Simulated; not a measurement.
# Angle-resolved view of the (100) face of hcp Tl (8-atom slab), part 2 of 3

How far below the vacuum do the levels of the (100) face of hcp Tl (8-atom slab) lie, and where along the normal do they sit?

DFT, PBE, plane-wave PAW, default files, scalar-relativistic (the session's first sound run).

So far, work function, upper face (eV): step 3 (relaxing the atoms) 3.56.

## (4) Bands by layer (continued)

A(k,E), total over k along the path and E. Zero: Fermi level.

Values in eV⁻¹, 12 rows by 16 columns, each cell a mean:
```
2.8 3.6 3.3 2.6 1.7 1.7 1.5 1.5 1.5 2.6 2.5 0.6 1.1 1.0 3.1 3.6
3.4 3.7 2.8 3.1 3.0 2.3 1.7 1.7 1.7 2.1 3.3 2.5 2.5 3.3 3.1 3.4
4.8 3.2 3.3 2.0 1.5 1.4 1.5 0.9 0.5 0.5 2.5 2.8 1.1 0.5 1.0 3.6
1.9 2.8 2.4 1.7 1.7 2.1 2.1 1.6 1.7 1.9 2.5 2.9 1.9 2.4 3.2 2.3
2.8 2.2 1.7 1.7 1.8 2.0 1.5 0.8 0.7 1.3 1.9 3.6 3.3 3.6 2.9 3.1
0.4 0.3 0.5 1.2 1.5 1.2 1.1 1.8 1.8 1.0 0.2 0.8 3.1 2.3 1.6 0.5
0.4 0.3 0.2 0.2 0.4 0.2 0.1 0.2 0.2 0.1 0.1 0.2 0.3 0.4 0.3 0.4
2.6 2.7 1.9 0.8 0.5 0.2 0.1 0.1 0.1 0.1 0.2 0.4 0.4 1.1 2.6 2.5
1.5 1.5 1.7 2.3 2.6 2.0 0.6 0.2 0.2 0.6 1.8 2.9 5.5 3.6 1.7 1.6
1.9 1.1 1.3 1.2 1.2 1.9 2.2 1.9 1.9 1.7 2.0 3.4 2.3 3.4 3.1 2.2
1.9 1.2 0.5 1.0 1.1 1.2 2.2 1.9 1.9 2.3 2.9 1.6 0.2 0.3 1.0 1.9
0.4 1.4 1.1 0.6 0.3 0.4 1.0 2.2 2.3 2.8 1.6 0.2 0.1 0.1 0.1 0.1
```
Columns: k along the path (Å⁻¹) from 0 to 2.96 (not evenly spaced); rows upwards: E (eV) from -7.7 to 3.07.

A(k,E), top over k along the path and E. Zero: Fermi level.

Values in eV⁻¹, 12 rows by 16 columns, each cell a mean:
```
0.78 0.93 0.98 0.75 0.50 0.48 0.42 0.42 0.41 0.61 0.77 0.19 0.30 0.28 0.74 1.00
0.84 1.02 0.83 0.93 0.96 0.69 0.55 0.50 0.54 0.60 0.88 0.74 0.74 0.97 0.90 0.78
1.27 0.95 0.93 0.55 0.42 0.48 0.44 0.27 0.17 0.16 0.77 0.87 0.35 0.16 0.28 1.00
0.39 0.70 0.64 0.49 0.49 0.62 0.63 0.55 0.57 0.63 0.63 0.86 0.66 0.76 0.87 0.48
0.75 0.53 0.38 0.49 0.51 0.51 0.39 0.25 0.21 0.33 0.43 0.76 0.89 0.90 0.71 0.82
0.13 0.07 0.09 0.21 0.33 0.27 0.29 0.43 0.44 0.23 0.05 0.15 0.60 0.46 0.36 0.14
0.11 0.07 0.04 0.05 0.07 0.04 0.03 0.04 0.04 0.03 0.03 0.04 0.07 0.08 0.09 0.11
0.78 0.63 0.38 0.16 0.09 0.05 0.03 0.03 0.03 0.03 0.04 0.09 0.10 0.32 0.78 0.77
0.28 0.38 0.43 0.48 0.51 0.40 0.13 0.06 0.06 0.14 0.38 0.69 1.33 0.86 0.32 0.29
0.44 0.28 0.40 0.39 0.37 0.50 0.52 0.45 0.45 0.42 0.58 0.96 0.62 0.85 0.74 0.52
0.51 0.37 0.15 0.30 0.34 0.37 0.62 0.59 0.59 0.70 0.80 0.35 0.06 0.08 0.25 0.47
0.07 0.35 0.33 0.19 0.09 0.12 0.29 0.59 0.67 0.70 0.32 0.04 0.02 0.02 0.03 0.04
```
Columns: k along the path (Å⁻¹) from 0 to 2.96 (not evenly spaced); rows upwards: E (eV) from -7.7 to 3.07.

A(k,E), middle over k along the path and E. Zero: Fermi level.

Values in eV⁻¹, 12 rows by 16 columns, each cell a mean:
```
0.94 1.29 0.89 0.64 0.29 0.34 0.50 0.43 0.50 1.10 0.72 0.21 0.44 0.38 1.17 1.21
1.34 1.21 0.87 0.83 0.69 0.62 0.45 0.59 0.51 0.70 1.25 0.78 0.79 0.98 0.95 1.39
1.65 0.98 1.09 0.68 0.50 0.35 0.50 0.31 0.15 0.15 0.66 0.71 0.26 0.14 0.34 1.19
0.88 1.11 0.89 0.61 0.52 0.67 0.62 0.36 0.38 0.45 0.88 0.80 0.48 0.64 1.12 1.01
1.03 0.94 0.68 0.52 0.63 0.77 0.56 0.22 0.20 0.50 0.83 1.52 0.95 1.21 1.05 1.19
0.13 0.11 0.25 0.60 0.60 0.54 0.46 0.71 0.71 0.38 0.08 0.38 1.49 1.11 0.73 0.15
0.09 0.10 0.08 0.11 0.21 0.08 0.05 0.06 0.06 0.04 0.04 0.08 0.13 0.15 0.11 0.09
0.67 1.06 0.91 0.42 0.23 0.11 0.04 0.03 0.03 0.04 0.07 0.18 0.18 0.35 0.63 0.56
0.67 0.47 0.59 1.01 1.17 0.89 0.28 0.09 0.09 0.24 0.73 1.16 2.12 1.40 0.78 0.76
0.82 0.40 0.34 0.28 0.28 0.63 0.80 0.76 0.73 0.67 0.60 1.04 0.81 1.26 1.21 0.88
0.66 0.38 0.15 0.26 0.29 0.32 0.68 0.49 0.56 0.66 0.89 0.71 0.08 0.11 0.37 0.72
0.16 0.49 0.34 0.23 0.10 0.13 0.40 0.78 0.62 1.04 0.77 0.08 0.03 0.03 0.04 0.05
```
Columns: k along the path (Å⁻¹) from 0 to 2.96 (not evenly spaced); rows upwards: E (eV) from -7.7 to 3.07.

Peaks of A(k,E) at the labelled points: for each region the eleven nearest the zero at most, each over 6 % of that point's highest, and the highest may be left out; weight and spread sum the levels within three half widths or 0.3 eV, so near peaks share levels. Peaks of the spectral function, the first 40 of 105 rows:

| point | weight on | E (eV) | A (1/eV) | weight near the peak | rms spread of levels (eV) |
| --- | --- | --- | --- | --- | --- |
| X | total | -6.06 | 5.315 | 4 | 0.138 |
| X | total | -5.82 | 5.326 | 4 | 0.138 |
| X | total | -4.22 | 4.549 | 2 | 0 |
| X | total | -3.56 | 4.528 | 2 | 0 |
| X | total | -1.1 | 4.6 | 2 | 0 |
| X | total | -0.48 | 4.713 | 2 | 0 |
| X | total | 0.48 | 5.03 | 2 | 0 |
| X | total | 1 | 6.145 | 6 | 0.183 |
| X | total | 1.3 | 7.61 | 6 | 0.183 |
| X | total | 2.66 | 5.213 | 4 | 0.16 |
| X | total | 2.96 | 5.156 | 4 | 0.16 |
| X | top | -6.06 | 1.333 | 0.97 | 0.138 |
| X | top | -5.82 | 1.248 | 0.97 | 0.138 |
| X | top | -4.22 | 0.772 | 0.316 | 0 |
| X | top | -3.56 | 1.632 | 0.745 | 0 |
| X | top | -1.1 | 1.612 | 0.732 | 0 |
| X | top | -0.48 | 0.681 | 0.253 | 0 |
| X | top | 0.48 | 1.136 | 0.437 | 0 |
| X | top | 1 | 1.761 | 1.563 | 0.163 |
| X | top | 1.26 | 2.173 | 1.563 | 0.163 |
| X | top | 2.66 | 1.578 | 1.138 | 0.159 |
| X | top | 2.96 | 1.356 | 1.138 | 0.159 |
| X | middle | -6.06 | 2.01 | 1.562 | 0.138 |
| X | middle | -5.82 | 2.142 | 1.562 | 0.138 |
| X | middle | -4.22 | 2.237 | 1.025 | 0 |
| X | middle | -3.56 | 0.621 | 0.228 | 0 |
| X | middle | -1.1 | 1.111 | 0.434 | 0 |
| X | middle | -0.48 | 2.738 | 1.226 | 0 |
| X | middle | 0.48 | 2 | 0.811 | 0 |
| X | middle | 1 | 1.919 | 2.147 | 0.194 |
| X | middle | 1.42 | 3.184 | 2.147 | 0.194 |
| X | middle | 2.66 | 1.649 | 1.312 | 0.16 |
| X | middle | 2.96 | 1.773 | 1.312 | 0.16 |
| Γ | total | -4.38 | 4.161 | 3 | 0.197 |
| Γ | total | -2.22 | 2.307 | 1 | 0 |
| Γ | total | -1.5 | 2.434 | 1 | 0 |
| Γ | total | -0.84 | 2.746 | 2 | 0.162 |
| Γ | total | -0.54 | 2.738 | 2 | 0.162 |
| Γ | total | 0.24 | 2.611 | 2 | 0.206 |
| Γ | total | 0.64 | 2.611 | 2 | 0.206 |

The DOS has structure finer than the step of the table below, so its rows give means over 0.5 eV, whole bins alone (the curve runs from -13.8 to 3.77 eV). Peaks (eV: height): total -11.53: 113; Tl 5d -11.53: 112; Tl 6p -0.03: 5.23, 1.27: 5.09, 2.08: 6.39, 3.58: 5.84; Tl 6s -7.12: 1.65, -5.33: 4.18, -4.22: 4.34, -0.03: 0.951.

The DOS by E, zero at the Fermi level; means over each step; values in states/eV/cell:

| E (eV) | total | Tl 5d | Tl 6p | Tl 6s |
| --- | --- | --- | --- | --- |
| -12.5 | 0.00189 | 0.00188 | 0 | 5.0e-6 |
| -12.0 | 19.0 | 18.9 | 0.0788 | 0.0785 |
| -11.5 | 102 | 101 | 0.504 | 0.276 |
| -11.0 | 39.1 | 39.0 | 0.134 | 0.0355 |
| -10.5 | 0.0675 | 0.0674 | 1.1e-4 | 2.9e-5 |
| -10.0 | 1.5e-4 | 0 | 1.4e-5 | 1.3e-4 |
| -9.5 | 0.247 | 0.00170 | 0.0407 | 0.204 |
| -9.0 | 0.813 | 0.00680 | 0.231 | 0.574 |
| -8.5 | 1.45 | 0.0176 | 0.510 | 0.916 |
| -8.0 | 1.82 | 0.0299 | 0.697 | 1.09 |
| -7.5 | 2.08 | 0.0396 | 0.792 | 1.25 |
| -7.0 | 2.24 | 0.0467 | 0.857 | 1.33 |
| -6.5 | 2.93 | 0.0631 | 0.997 | 1.87 |
| -6.0 | 3.64 | 0.0780 | 1.06 | 2.50 |
| -5.5 | 4.32 | 0.0931 | 0.946 | 3.27 |
| -5.0 | 4.38 | 0.0851 | 0.824 | 3.46 |
| -4.5 | 4.24 | 0.0649 | 0.572 | 3.59 |
| -4.0 | 3.29 | 0.0332 | 0.423 | 2.82 |
| -3.5 | 0.557 | 0.00290 | 0.0576 | 0.494 |
| -3.0 | 0.00100 | 0 | 1.1e-4 | 8.9e-4 |
| -2.5 | 0.0296 | 1.3e-4 | 0.0292 | 8.1e-6 |
| -2.0 | 0.651 | 0.00316 | 0.608 | 0.0324 |
| -1.5 | 3.22 | 0.0238 | 2.91 | 0.249 |
| -1.0 | 4.64 | 0.0477 | 4.10 | 0.438 |
| -0.5 | 4.51 | 0.0441 | 3.85 | 0.555 |
| 0.0 | 5.73 | 0.0465 | 4.72 | 0.871 |
| 0.5 | 3.67 | 0.0322 | 3.03 | 0.548 |
| 1.0 | 4.57 | 0.0368 | 3.78 | 0.653 |
| 1.5 | 5.47 | 0.0407 | 4.54 | 0.770 |
| 2.0 | 6.15 | 0.0448 | 5.25 | 0.683 |
| 2.5 | 4.06 | 0.0295 | 3.49 | 0.376 |
| 3.0 | 5.63 | 0.0315 | 4.55 | 0.536 |
| 3.5 | 6.79 | 0.0331 | 5.32 | 0.476 |

This run's widths, added to any smearing of the DOS itself: Gaussian 0.45 eV, Lorentzian 0.1 eV plus 0.08 an eV of depth. The intensity by binding energy, zero at the Fermi level; values in % of the maximum within 13 eV:

| binding energy (eV) | 21.2 eV | 100 eV | 1486.7 eV | 9251.7 eV |
| --- | --- | --- | --- | --- |
| -1.0 | 2.04 | 0.219 | 0.238 | 0.304 |
| -0.5 | 6.10 | 0.251 | 0.297 | 0.453 |
| 0.0 | 64.0 | 0.463 | 0.874 | 2.28 |
| 0.5 | 98.5 | 0.602 | 1.22 | 3.30 |
| 1.0 | 94.7 | 0.608 | 1.18 | 3.09 |
| 1.5 | 65.8 | 0.529 | 0.925 | 2.24 |
| 2.0 | 22.6 | 0.437 | 0.591 | 1.11 |
| 2.5 | 6.26 | 0.440 | 0.518 | 0.793 |
| 3.0 | 4.93 | 0.502 | 0.614 | 1.02 |
| 3.5 | 10.4 | 0.638 | 0.961 | 2.15 |
| 4.0 | 24.2 | 0.894 | 1.70 | 4.64 |
| 4.5 | 32.5 | 1.10 | 2.14 | 5.95 |
| 5.0 | 36.6 | 1.26 | 2.31 | 6.15 |
| 5.5 | 38.3 | 1.40 | 2.39 | 5.99 |
| 6.0 | 36.2 | 1.51 | 2.33 | 5.32 |
| 6.5 | 31.7 | 1.66 | 2.31 | 4.68 |
| 7.0 | 27.3 | 1.90 | 2.44 | 4.34 |
| 7.5 | 24.6 | 2.30 | 2.78 | 4.44 |
| 8.0 | 20.4 | 2.90 | 3.31 | 4.70 |
| 8.5 | 15.2 | 3.84 | 4.18 | 5.27 |
| 9.0 | 9.73 | 5.46 | 5.74 | 6.49 |
| 9.5 | 5.15 | 8.51 | 8.78 | 9.20 |
| 10.0 | 2.62 | 15.2 | 15.6 | 15.8 |
| 10.5 | - | 32.8 | 33.9 | 34.0 |
| 11.0 | - | 72.9 | 74.9 | 75.1 |
| 11.5 | - | 99.4 | 99.1 | 99.0 |
| 12.0 | - | 65.6 | 63.7 | 63.6 |
| 12.5 | - | 28.9 | 28.0 | 28.0 |
| 13.0 | - | 13.9 | 13.5 | 13.5 |
| 13.5 | - | 7.94 | 7.78 | 7.79 |

Maxima picked by a test of local sharpness, so broad peaks and shoulders can be missing; peaks within 0.45 eV of a curve's cut are left out. Valence peaks, by row:

| photon energy (eV) | binding energy (eV) | height (% of the maximum within 13 eV) | main shell | its share (%) |
| --- | --- | --- | --- | --- |
| 21.2 | 5.35 | 38.51 | Tl 6p | 56.21 |
| 21.2 | 0.35 | 100 | Tl 6p | 96.59 |
| 100 | 11.45 | 100 | Tl 5d | 99.98 |
| 1487 | 11.45 | 100 | Tl 5d | 99.91 |
| 9252 | 11.45 | 100 | Tl 5d | 99.66 |

From the Fermi level. Planar mean, electrostatic potential against z:

| z (Å) | planar mean, electrostatic potential (eV) |
| --- | --- |
| 0.0 | 3.55 |
| 0.5 | 3.55 |
| 1.0 | 3.55 |
| 1.5 | 3.55 |
| 2.0 | 3.55 |
| 2.5 | 3.55 |
| 3.0 | 3.55 |
| 3.5 | 3.53 |
| 4.0 | 3.47 |
| 4.5 | 3.26 |
| 5.0 | 2.57 |
| 5.5 | -0.221 |
| 6.0 | -4.41 |
| 6.5 | -4.99 |
| 7.0 | -2.38 |
| 7.5 | -3.06 |
| 8.0 | -5.64 |
| 8.5 | -6.49 |
| 9.0 | -6.48 |
| 9.5 | -5.47 |
| 10.0 | -2.42 |
| 10.5 | 0.146 |
| 11.0 | -3.71 |
| 11.5 | -6.95 |
| 12.0 | -9.41 |
| 12.5 | -6.81 |
| 13.0 | -3.50 |
| 13.5 | 0.145 |
| 14.0 | -2.65 |
| 14.5 | -5.56 |
| 15.0 | -6.53 |
| 15.5 | -6.44 |
| 16.0 | -5.56 |
| 16.5 | -2.87 |
| 17.0 | -2.54 |
| 17.5 | -5.02 |
| 18.0 | -4.28 |
| 18.5 | 0.0412 |
| 19.0 | 2.63 |
| 19.5 | 3.28 |
| 20.0 | 3.47 |
| 20.5 | 3.53 |
| 21.0 | 3.55 |
| 21.5 | 3.55 |
| 22.0 | 3.55 |
| 22.5 | 3.55 |
| 23.0 | 3.55 |
| 23.5 | 3.55 |

Broadened DOS, unweighted empty DOS against E, zero at the Fermi level; read off at these points:

E (eV), broadened DOS, unweighted empty DOS (states/eV/cell) and a bar:
```
    -0.93       0.00 
    -0.82       0.00 
    -0.62       0.01 
    -0.53       0.05 
    -0.33       0.40 ##
    -0.23       0.87 ####
    -0.12       1.60 ########
    -0.03       2.48 ############
     0.07       3.31 #################
     0.17       3.89 ###################
     0.28       4.11 #####################
     0.38       4.03 ####################
     0.47       3.81 ###################
     0.68       3.56 ##################
     0.78       3.69 ##################
     0.88       4.00 ####################
     1.07       4.86 ########################
     1.18       5.23 ##########################
     1.38       5.54 ############################
     1.48       5.51 ############################
     1.57       5.45 ###########################
     1.77       5.56 ############################
     1.88       5.77 #############################
     2.08       5.95 ##############################
     2.17       5.70 #############################
     2.38       4.77 ########################
     2.48       4.41 ######################
     2.58       4.29 #####################
     2.77       4.74 ########################
     2.88       5.14 ##########################
     3.08       5.77 #############################
     3.17       6.00 ##############################
```

Recipe: projected DOS times atomic cross section and asymmetry factor (linear light, 0° from the polarisation), occupied states only, Fermi edge at 300 K, a Lorentzian width of 0.1 eV growing by 0.08 eV per eV of binding energy, and a resolution of 0.45 eV. Each atom is damped by exp[−depth/(λ cos θ)], θ = 30° from the normal, λ from the universal curve. Curves are cut 10 eV under the photon energy, above any shell that the free atom's threshold puts out of reach, or at the lower edge of the window: 10.3 eV at 21.2 eV, 13.8 eV at 100 eV, 13.8 eV at 1486.7 eV and 13.8 eV at 9251.7 eV. Matrix elements of the solid and inelastic losses aren't modelled, nor non-dipole terms, which matter above 3 keV.

How the area divides among the shells (%):

| shell | 21.2 eV | 100 eV | 1486.7 eV | 9251.7 eV |
| --- | --- | --- | --- | --- |
| Tl 6s | 20.3 | 0.6 | 2.5 | 8.8 |
| Tl 6p | 79.7 | 0.3 | 0.9 | 2.7 |
| Tl 5d | 0.0 | 99.2 | 96.6 | 88.4 |

Regions along c: top from 15.2 to 21.7 Å, middle from 9.5 to 14.5 Å.

States with weight above 0.08 nearest the zero at X of the zone, within the window kept, -8.0 to 3.1 eV (levels that the program groups as degenerate share a row):

| E (eV) | weight, total | weight, top | weight, middle |
| --- | --- | --- | --- |
| -4.22 | 2.00 | 0.32 | 1.02 |
| -3.55 | 2.00 | 0.74 | 0.23 |
| -1.11 | 2.00 | 0.73 | 0.43 |
| -0.48 | 2.00 | 0.25 | 1.23 |
| 0.48 | 2.00 | 0.44 | 0.81 |
| 0.98 | 2.00 | 0.58 | 0.62 |
| 1.27 | 2.00 | 0.76 | 0.27 |
| 1.43 | 2.00 | 0.22 | 1.26 |
| 2.65 | 2.00 | 0.63 | 0.61 |
| 2.97 | 2.00 | 0.51 | 0.70 |

States with weight above 0.08 nearest the zero at Γ of the zone, within the window kept, -8.0 to 3.1 eV (levels that the program groups as degenerate share a row):

| E (eV) | weight, total | weight, top | weight, middle |
| --- | --- | --- | --- |
| -2.23 | 1.00 | 0.13 | 0.61 |
| -1.50 | 1.00 | 0.32 | 0.17 |
| -0.85 | 1.00 | 0.27 | 0.39 |
| -0.53 | 1.00 | 0.28 | 0.40 |
| 0.24 | 1.00 | 0.33 | 0.23 |
| 0.65 | 1.00 | 0.26 | 0.43 |
| 1.50 | 1.00 | 0.32 | 0.26 |
| 1.79 | 1.00 | 0.34 | 0.22 |
| 1.92 | 1.00 | 0.31 | 0.19 |
| 2.27 | 1.00 | 0.32 | 0.20 |

States with weight above 0.08 nearest the zero at Y of the zone, within the window kept, -8.0 to 3.1 eV (levels that the program groups as degenerate share a row):

| E (eV) | weight, total | weight, top | weight, middle |
| --- | --- | --- | --- |
| -7.44 | 2.00 | 0.61 | 0.48 |
| -6.66 | 2.00 | 0.63 | 0.57 |
| -5.47 | 2.00 | 0.47 | 0.78 |
| -1.78 | 2.00 | 0.48 | 0.81 |
| -0.36 | 2.00 | 0.69 | 0.44 |
| 1.47 | 2.00 | 0.64 | 0.60 |
| 3.02 | 2.00 | 0.54 | 0.66 |

States with weight above 0.08 nearest the zero at S of the zone, within the window kept, -8.0 to 3.1 eV (levels that the program groups as degenerate share a row):

| E (eV) | weight, total | weight, top | weight, middle |
| --- | --- | --- | --- |
| -4.99 | 2.00 | 0.75 | 0.45 |
| -4.87 | 2.00 | 0.41 | 0.68 |
| -4.74 | 2.00 | 0.24 | 1.48 |
| -4.72 | 2.00 | 0.58 | 0.40 |
| -1.64 | 2.00 | 0.30 | 1.34 |
| -1.58 | 2.00 | 0.46 | 0.62 |
| -0.87 | 2.00 | 0.56 | 0.42 |
| -0.39 | 2.00 | 0.74 | 0.45 |
| 1.39 | 2.00 | 0.65 | 0.35 |
| 2.15 | 2.00 | 0.52 | 0.89 |

The largest force component on a free atom is 0.063 eV/Å, so the geometry isn't quite at rest for these settings. At the Fermi level the DOS is 6.24 states/eV a cell, and on the broadened curves Tl 6p holds 82 % of the total there.

Run time: 37 s on 4 threads of Arm Neoverse V2, shared host (SCF, states at listed k-points, fields at the nuclei and DOS, PBE, Tl, 8 atoms, k-mesh 12×8×1, cutoff 420 eV).

[end of part 2 of 3]

[Logs are printed without paths, hosts, clocks, repeated set-up lines and the standing remarks that a program may print on its own settings, such as how far it seeks lower states.]

[Hosts, paths, dates, database ids (printed as entryN), source tags and the programs' standing remarks are cut or masked in the printed files.]

[Maps of the electrostatic potential energy from the program leave out the sawtooth potential of an applied field or a dipole correction, so their vacuum need not be flat; work functions include it.]
